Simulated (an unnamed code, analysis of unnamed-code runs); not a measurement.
# A defect in a sheet: V_S-F_S in monolayer BiS2

We look for the structure, spin, formation energy and gap states of neutral V_S-F_S in monolayer BiS2. Model: a cell of 36 host atoms with 2 S taken out and 1 F put in.

Calculated with the unnamed code; plane-wave PAW DFT, PBE; supercells relaxed in a periodic cell with vacuum, the primitive cell and the final single points with the Coulomb interaction cut along the normal.

## 1. Starting point

The cell holds 35 atoms: 12 Bi, 22 S and 1 F. Its edges and angles: a = 15.711 Å, b = 12.316 Å, c = 33.000 Å, α = 90.0°, β = 90.0°, γ = 105.1°. It derives from BiS2 (BiS2 monolayer (from C2/m)), repeated 2×3×1. Vacuum lies along c. Nearest the centre at fractional (0.344, 0.448, 0.500): F10 at 1.06 Å, Bi7 at 3.04 Å, Bi1 at 3.04 Å, Bi8 at 3.04 Å, Bi2 at 3.04 Å, S28 at 4.11 Å, S9 at 4.11 Å, S6 at 4.24 Å.

Structure file:

```xyz
35
Lattice="15.7091 -0.2336 0.0000 -3.0410 11.9345 0.0000 0.0000 0.0000 33.0000" Properties=species:S:1:pos:R:3
Bi    6.6742    3.8189   16.0405
Bi    2.4102    2.7324   16.9595
S     1.3688    0.3488   18.0652
S     4.4215    1.1267   15.6658
S     0.8746    2.3411   14.9348
S     5.6765    1.4464   17.3342
Bi    5.6605    7.7971   16.0405
Bi    1.3965    6.7105   16.9595
S     0.3552    4.3270   18.0652
F     3.4079    5.1048   15.6658
S    -0.1391    6.3193   14.9348
Bi    4.6468   11.7752   16.0405
Bi    0.3828   10.6887   16.9595
S    -0.6585    8.3051   18.0652
S     2.3942    9.0830   15.6658
S    -1.1527   10.2974   14.9348
S     3.6491    9.4028   17.3342
Bi   14.5288    3.7021   16.0405
Bi   10.2647    2.6156   16.9595
S     9.2234    0.2320   18.0652
S    12.2761    1.0099   15.6658
S     8.7292    2.2243   14.9348
S    13.5310    1.3296   17.3342
Bi   13.5151    7.6803   16.0405
Bi    9.2510    6.5937   16.9595
S     8.2097    4.2102   18.0652
S    11.2624    4.9880   15.6658
S     7.7155    6.2025   14.9348
S    12.5174    5.3078   17.3342
Bi   12.5014   11.6584   16.0405
Bi    8.2374   10.5719   16.9595
S     7.1960    8.1883   18.0652
S    10.2487    8.9662   15.6658
S     6.7018   10.1806   14.9348
S    11.5037    9.2860   17.3342
```

The cell's shortest repeat is 12.3 Å.

## 2. The perfect sheet

One layer is cut from the bulk crystal and relaxed, atoms and in-plane cell, with the Coulomb interaction cut along the normal so that the layer doesn't feel its images.

cell/input.yaml reads:

```yaml
crystal:
  lattice:
    - [8.189073, 0.0, 0.0]
    - [-0.998575, 3.918884, 0.0]
    - [0.0, 0.0, 26.889766]
  atoms:
    - { symbol: Bi, position: [1.0, 1.0, 0.4658301] }
    - { symbol: Bi, position: [0.3743073, 0.6871536, 0.5341699] }
    - { symbol: S, position: [0.1408434, 0.0704217, 0.5537336] }
    - { symbol: S, position: [0.5709513, 0.2854757, 0.4824819] }
    - { symbol: S, position: [0.2334639, 0.6167319, 0.4462664] }
    - { symbol: S, position: [0.8033559, 0.401678, 0.5175181] }
  periodic: [true, true, false]
basis:
  ecutwfc: 420
  xc_grid: 2
hamiltonian:
  xc: pbe
kpoints:
  mp_grid: { grid: [9, 9, 1] }
scf:
  occupations: { method: fermi_dirac, width: 0.02 }
  max_iter: 100
relax:
  f_tol: 0.005
  max_steps: 60
  cell: {}
output:
  forces: true
checkpoint:
  write: "../cell.run"
  compress: false
  write_wavefunctions: false
  write_every: 100000
```

Launch:

```sh
> dft run input.yaml --threads 8 --pin off --max-ram 15073MiB --backend cpu --events-out ev --progress --plain --runs-dir out
```

Numbers of over 12 decimals in the logs are rounded to 6 here.

What it wrote:

```text
[... repeated set-up lines and file paths are left out, and long positions are rounded to six places ...]
Warning: crystal.periodic: the lattice vector that does not repeat stood 0.000° off the slab's normal, 26.890 Å along it as the deck builds it. [...]
crystal.periodic: the lattice vector that does not repeat stood 0.000° off the slab's normal, 26.890 Å along it as the deck builds it. [...]
Engine: dft, aarch64-unknown-linux-gnu
Pseudopotentials: kind: paw
Pseudopotential: Bi, paw, valence charge 15, recommended cutoff 420 eV (normal), Bi.paw
Pseudopotential: S, paw, valence charge 6, recommended cutoff 420 eV (normal), S.paw
Functional definition: PBE
  parameter kappa = 0.804
  parameter beta = 0.066725
  exchange = pbe_x(kappa = kappa, mu = beta*pi^2/3)
  correlation = pbe_c(beta = beta)
Crystal: 6 atoms, lattice volume = 949.267 Å³
Basis set: ecut = 420 eV, 18611 PW (Γ), exchange–correlation on 120×60×400 points (8 copies of the dense FFT grid, shifted against one another)
Bands: 33, of which v1, the nominal top of the filled ones, is band 27 counted from 1 (26 counted from 0)
Symmetry: 4 space group operations
Space group: C2/m (ITA 12), of the structure as read, at distance tolerance 9.8e-5 Å
k-points: 25 of 81
Non-local potential: Bi, projectors of the file, l = 0: 2, l = 1: 2, l = 2: 2, l = 3: 2
Non-local potential: S, projectors of the file, l = 0: 2, l = 1: 2, l = 2: 2
PAW form: soft (Blöchl's): semilocal exchange-correlation on the pseudo side does not see the compensation charge
PAW one-centre angular grid: Bi, 590 points (default); XC on 64 Gauss nodes
PAW one-centre angular grid: S, 110 points (default); XC on 64 Gauss nodes
Initial density: superposition of atomic densities (neutral atoms: chi_scale 0, normalization atom), corrected by the library's trained network
Initial wavefunctions: pseudopotential atomic-orbital guess
Functional: x = pbe(κ = 0.804, μ = 0.219515), c = pbe(β = 0.066725)
SCF iter   1: F=—  HF=-28402.488314 eV  |F-HF|=—  |Δ(HF+E_count)|=         —  Δρ=1.02e-3  dr2=2.13e-2  ethr=1.77e-3  ⟨swp⟩=13.3  Hψ=5213  notcnv=0
preconditioner: auto → Resta (q_TF=auto, 1.692 Å⁻¹)  ε∞=1.7  [insulator: Δε(μ)=0.901 eV  Ē_g=8.406 eV  σ=0.020 eV  W_gap=1.00  n_scr=74 (ndim 8)  ℏωp=7.0 eV  f_vac=0.788  D(μ)=0.00/eV (n_scr^D=0)  ε∞_Penn≈1.7  vacuum switching on, ρ_ref=5.1e-3 e/Å³]
SCF iter   2: F=—  HF=-28402.489165 eV  |F-HF|=—  |Δ(HF+E_count)|=   8.51e-4  Δρ=6.20e-4  dr2=8.37e-3  ethr=3.94e-5  ⟨swp⟩=5.0  Hψ=2394  notcnv=0  defer=40
SCF iter   3: F=—  HF=-28402.488630 eV  |F-HF|=—  |Δ(HF+E_count)|=   5.34e-4  Δρ=3.14e-4  dr2=1.34e-3  ethr=1.55e-5  ⟨swp⟩=2.9  Hψ=1206  notcnv=0  defer=40
[...]
relax step  10: F+E_penalty+E_count = -28402.77964190 eV  Δ(F+E_penalty+E_count) = -2.224e-5 eV  max|allowed force component| = 7.520e-4 eV/Å  Δτ_max = 0.0011 Å  P = +0.001 N/m  Ω = 920.764 Å³  energy of the carried Pulay correction = +5.950e-4 eV  fix = [c, alpha, beta]  reactions: c -0.000 N/m; beta +0.000 N/m/rad  (6 SCF iters, dr2 threshold 3.27e-9 eV, accepted)
[...]
relax step  11: F+E_penalty+E_count = -28402.77907614 eV  Δ(F+E_penalty+E_count) = +5.658e-4 eV  max|allowed force component| = 7.394e-4 eV/Å  Δτ_max = 0.0000 Å  P = +0.001 N/m  Ω = 920.764 Å³  fix = [c, alpha, beta]  reactions: c -0.000 N/m; beta +0.000 N/m/rad  stress off target by 1.50e-3 N/m on what of the cell is left free  SCF on the basis re-selected at this cell (its energy is not comparable with the rows above)  (6 SCF iters)
basis re-selected at this cell: Δ(F+E_penalty+E_count) = +5.658e-4 eV, ΔP = -0.000 N/m vs the last step (what re-selecting the basis moved, of the pressure what is left beyond the Pulay correction that the steps carried, after the strain that the cell walked [...]
SCF converged after 6 iterations
Free energy (F): -28402.779076 eV
Harris-Foulkes:  -28402.779076 eV  (|F-HF|=1.86e-8)
Internal energy: -28402.779076 eV  (E = F + TS)
E sigma→0 (E₀):  -28402.779076 eV
Fermi energy:    -4.976976 eV
--- Per-component energies (eV) ---
  E_band       = -944.403340
  E_kinetic    = 1024.359270
  E_local      = -56244.502929  (includes V_loc(G=0)·N_el)
  E_nonlocal   = 1239.530803
  E_hartree    = 27131.961519
  E_xc         = -689.225701
  E_vxc        = -635.192375  (∫ρ·V_xc dr)
  E_paw        = -23727.317748  (= ΣΔE_a)
  E_vpaw       = -592.521156  (= ΣTr[D̂ρ^β])
  E_aug_tail   = -0.000869  (compensation charges beyond the density's cutoff)
  E_ewald      = 22862.416579
  E_smearing   = -0.000000  (= −TS)
  E_closure    = 0.000000  (closes the sum)
  Σ components = -28402.779076   (vs F -28402.779076, Δ=0.00e0)
--- Forces (eV/Å), atoms counted from 1 ---
  atom   1  Bi    -0.00022540    -0.00005743     0.00045866
  atom   2  Bi     0.00022540     0.00005743    -0.00045866
  atom   3  S     -0.00073940    -0.00018841     0.00032918
  atom   4  S      0.00016523     0.00004210    -0.00050973
  atom   5  S      0.00073940     0.00018841    -0.00032918
  atom   6  S     -0.00016523    -0.00004210     0.00050973
  max |Σ_I F_I| component: 2.17e-19 eV/Å
--- 2D stress c σ (N/m, compression-positive) ---
        0.001403       0.000371      -0.000000
        0.000371       0.000042      -0.000000
       -0.000000      -0.000000       0.000000
  P = ½ c Tr σ = 0.0007 N/m
--- Relaxed structure (10 steps of the walk, 10 accepted, 1 SCFs on fresh bases) ---
  F+E_penalty+E_count = -28402.77907614 eV   max|allowed force component| = 7.394e-4 eV/Å   (the final SCF, on the basis selected at the relaxed cell)
  cell:  # Å, volume = 920.7635 Å³
    - [7.854563, -0.116805, 0]
    - [-1.013682, 3.978172, 0]
    - [0, 0, 29.579536]
  atoms:
    - { symbol: Bi, position: [0.977314, 0.988657, 0.438999] }
    - { symbol: Bi, position: [0.396994, 0.698497, 0.470067] }
    - { symbol: S, position: [0.186294, 0.093147, 0.507448] }
    - { symbol: S, position: [0.601758, 0.300879, 0.426331] }
    - { symbol: S, position: [0.188013, 0.594006, 0.401619] }
    - { symbol: S, position: [0.772550, 0.386275, 0.482736] }
```

The job ended after 64 s (8 threads of Arm Neoverse V2, shared host; peak memory 2.2 GiB; 8 min of CPU time).

The in-plane vectors went from 8.189 and 4.044 Å, as in the bulk, to 7.855 and 4.105 Å; the layer is 3.13 Å thick between its outer atoms.

## 3. Does the sheet stay flat and symmetric?

The defect-free supercell is relaxed from atoms displaced by 0.08 Å at random. A buckling or a charge-density wave of the sheet itself would otherwise be counted to the defect.

pristine.relax/input.yaml reads:

```yaml
crystal:
  lattice:
    - [15.7091255228, -0.2336105321, 0.0]
    - [-3.0410461649, 11.9345151256, 0.0]
    - [0.0, 0.0, 15.0]
  atoms:
    - { symbol: Bi, position: [0.4886568019, 0.3295522673, 0.4693671938] }
    - { symbol: Bi, position: [0.1984968314, 0.2328322771, 0.5306328062] }
    - { symbol: S, position: [0.0931471471, 0.031049049, 0.6043462233] }
    - { symbol: S, position: [0.3008788391, 0.1002929464, 0.4443855902] }
[... 26 atom lines left out ...]
    - { symbol: Bi, position: [0.9886568019, 0.996218934, 0.4693671938] }
    - { symbol: Bi, position: [0.6984968314, 0.8994989438, 0.5306328062] }
    - { symbol: S, position: [0.5931471471, 0.6977157157, 0.6043462233] }
    - { symbol: S, position: [0.8008788391, 0.766959613, 0.4443855902] }
    - { symbol: S, position: [0.5940064863, 0.8646688288, 0.3956537767] }
    - { symbol: S, position: [0.8862747942, 0.7954249314, 0.5556144098] }
basis:
  ecutwfc: 420
  xc_grid: 2
hamiltonian:
  xc: pbe
kpoints:
  mp_grid: { grid: [2, 1, 1] }
scf:
  occupations: { method: fermi_dirac, width: 0.01 }
  max_iter: 100
output:
  forces: true
relax:
  f_tol: 0.015
  max_steps: 100
  random_displacement: { amplitude: 0.08, seed: 8377 }
```

What it wrote:

```text
[...]
Crystal: 36 atoms, lattice volume = 2801.556 Å³
Basis set: ecut = 420 eV, 54759 PW (Γ), exchange–correlation on 216×180×216 points (8 copies of the dense FFT grid, shifted against one another)
Bands: 198, of which v1, the nominal top of the filled ones, is band 162 counted from 1 (161 counted from 0)
Symmetry: 1 space group operations
k-points: 2
[...]
SCF iter   1: F=—  HF=-170415.704632 eV  |F-HF|=—  |Δ(HF+E_count)|=         —  Δρ=1.23e-3  dr2=5.53e-2  ethr=1.77e-3  ⟨swp⟩=8.0  Hψ=1641  notcnv=0  defer=1
[...]
SCF iter   7: F=-170415.749593 eV  HF=-170415.749590 eV  |F-HF|=3.33e-6  |Δ(HF+E_count)|=   1.47e-5  Δρ=9.77e-6  dr2=4.40e-6  ethr=1.74e-9  ⟨swp⟩=4.5  Hψ=1369  notcnv=0
SCF 1 converged in 7 iterations: F = -170415.749593 eV  dr2 = 4.40e-6
[...]
- { symbol: Bi, position: [0.488979, 0.663475, 0.467802] }
    - { symbol: Bi, position: [0.197688, 0.566584, 0.530595] }
    - { symbol: S, position: [0.091863, 0.364306, 0.604026] }
    - { symbol: S, position: [0.299743, 0.433862, 0.444190] }
    - { symbol: S, position: [0.094811, 0.532139, 0.394789] }
    - { symbol: S, position: [0.387065, 0.462679, 0.553889] }
    - { symbol: Bi, position: [0.488984, 0.996853, 0.468002] }
    - { symbol: Bi, position: [0.197724, 0.899914, 0.530442] }
[...]
- { symbol: Bi, position: [0.988874, 0.330201, 0.468301] }
    - { symbol: Bi, position: [0.697661, 0.233026, 0.530651] }
[...]
- { symbol: Bi, position: [0.988889, 0.663479, 0.468258] }
    - { symbol: Bi, position: [0.697679, 0.566407, 0.530615] }
[...]
- { symbol: Bi, position: [0.988867, 0.996934, 0.468019] }
    - { symbol: Bi, position: [0.697598, 0.899753, 0.530671] }
    - { symbol: S, position: [0.591576, 0.697622, 0.603793] }
    - { symbol: S, position: [0.799699, 0.767201, 0.444570] }
    - { symbol: S, position: [0.595009, 0.865492, 0.394684] }
    - { symbol: S, position: [0.886973, 0.796528, 0.554308] }
[key lines of the parts left out:]
SCF converged after 3 iterations
Free energy (F): -170416.567205 eV
Fermi energy:    -0.838603 eV
```

Elapsed: 52 s, on 8 threads; peak memory 5.5 GiB.

At a 2×1×1 Γ-centred mesh the symmetric supercell lies within 4 meV an atom of the primitive cell's dense mesh.

It ends 0.002 eV below the symmetric cell, so the symmetric sheet is kept as the host.

## 4. Band edges against the vacuum level

With the interaction cut along the normal, the potential far from the sheet is the zero of energy, so band edges and defect states of different cells share one scale, as long as a cell has no dipole along the normal.

host/input.yaml reads:

```yaml
crystal:
  lattice:
    - [7.8545627614, -0.116805266, 0.0]
    - [-1.013682055, 3.9781717085, 0.0]
    - [0.0, 0.0, 33.0]
  atoms:
    - { symbol: Bi, position: [0.9773136039, 0.9886568019, 0.4860759972] }
    - { symbol: Bi, position: [0.3969936628, 0.6984968314, 0.5139240028] }
    - { symbol: S, position: [0.1862942941, 0.0931471471, 0.5474301015] }
    - { symbol: S, position: [0.6017576782, 0.3008788391, 0.4747207228] }
    - { symbol: S, position: [0.1880129725, 0.5940064863, 0.4525698985] }
    - { symbol: S, position: [0.7725495885, 0.3862747942, 0.5252792772] }
  periodic: [true, true, false]
basis:
  ecutwfc: 420
  xc_grid: 2
hamiltonian:
  xc: pbe
kpoints:
  mp_grid: { grid: [4, 3, 1] }
  band_path: { path: [VBM, CBM], npoints: 1 }
scf:
  occupations: { method: fixed }
  max_iter: 100
output:
  forces: true
  eigenvalues: true
  write_potential: true
  volumetric_format: npy
```

What it wrote:

```text
[...]
Warning: crystal.symmetry: narrowed to the stabiliser of the k-point mesh — unitary ops 4 → 2; [...]
[...]
Crystal: 6 atoms, lattice volume = 1027.237 Å³
Basis set: ecut = 420 eV, 20077 PW (Γ), exchange–correlation on 108×60×450 points (8 copies of the dense FFT grid, shifted against one another)
Bands: 33, of which v1, the nominal top of the filled ones, is band 27 counted from 1 (26 counted from 0)
Symmetry: 2 space group operations
k-points: 7 of 12
[...]
SCF iter   1: F=—  HF=-28402.756399 eV  |F-HF|=—  |Δ(HF+E_count)|=         —  Δρ=7.11e-4  dr2=5.43e-3  ethr=1.77e-3  ⟨swp⟩=7.6  Hψ=1172  notcnv=0  defer=26
[...]
SCF iter   7: F=-28402.760834 eV  HF=-28402.760834 eV  |F-HF|=1.25e-7  |Δ(HF+E_count)|=   1.36e-6  Δρ=2.28e-6  dr2=7.48e-8  ethr=1.85e-10  ⟨swp⟩=28.6  Hψ=3274  notcnv=0
SCF 1 converged in 7 iterations: F = -28402.760834 eV  dr2 = 7.48e-8
[...]
NSCF: frozen V_eff on 20 k-points
[...]
WARN: The input density's exchange-correlation potential varies sharply where the density is thin. Do not read a vacuum level from v_tot or v_xc, or from such a field of the output density. [...]
SCF converged after 7 iterations
Free energy (F): -28402.760834 eV
[...]
Internal energy: -28402.760834 eV  (E = F + TS)
E sigma→0 (E₀):  -28402.760834 eV
Fermi energy:    -5.719842 eV
[...]
--- Forces (eV/Å), atoms counted from 1 ---
  atom   1  Bi     0.02450517     0.00619097     0.02540107
  atom   2  Bi    -0.02450517    -0.00619097    -0.02540107
  atom   3  S     -0.01294375    -0.00328805    -0.00149199
  atom   4  S     -0.01666539    -0.00453151     0.00371910
  atom   5  S      0.01294375     0.00328805     0.00149199
  atom   6  S      0.01666539     0.00453151    -0.00371910
  max |Σ_I F_I| component: 8.67e-19 eV/Å
--- Band table (eV; the first three rows and the last of 7) ---
[...]
[... further k-points left out ...]
```

The job ended after 14 s (8 threads; peak memory 1.8 GiB).

The band edges were searched for over the zone, on the density of this mesh. The valence top lies 5.71 eV and the conduction bottom 4.23 eV below the vacuum level: a gap of 1.47 eV.

(Part 1 of 3 ends here.)

[Logs are printed without paths, hosts, clocks, repeated set-up lines and the standing remarks that a program may print on its own settings, such as how far it seeks lower states.]

[Hosts, paths, dates, database ids (printed as entryN), source tags and the programs' standing remarks are cut or masked in the printed files.]

[Maps of the electrostatic potential energy from the unnamed code leave out the sawtooth potential of an applied field or a dipole correction, so their vacuum need not be flat.]
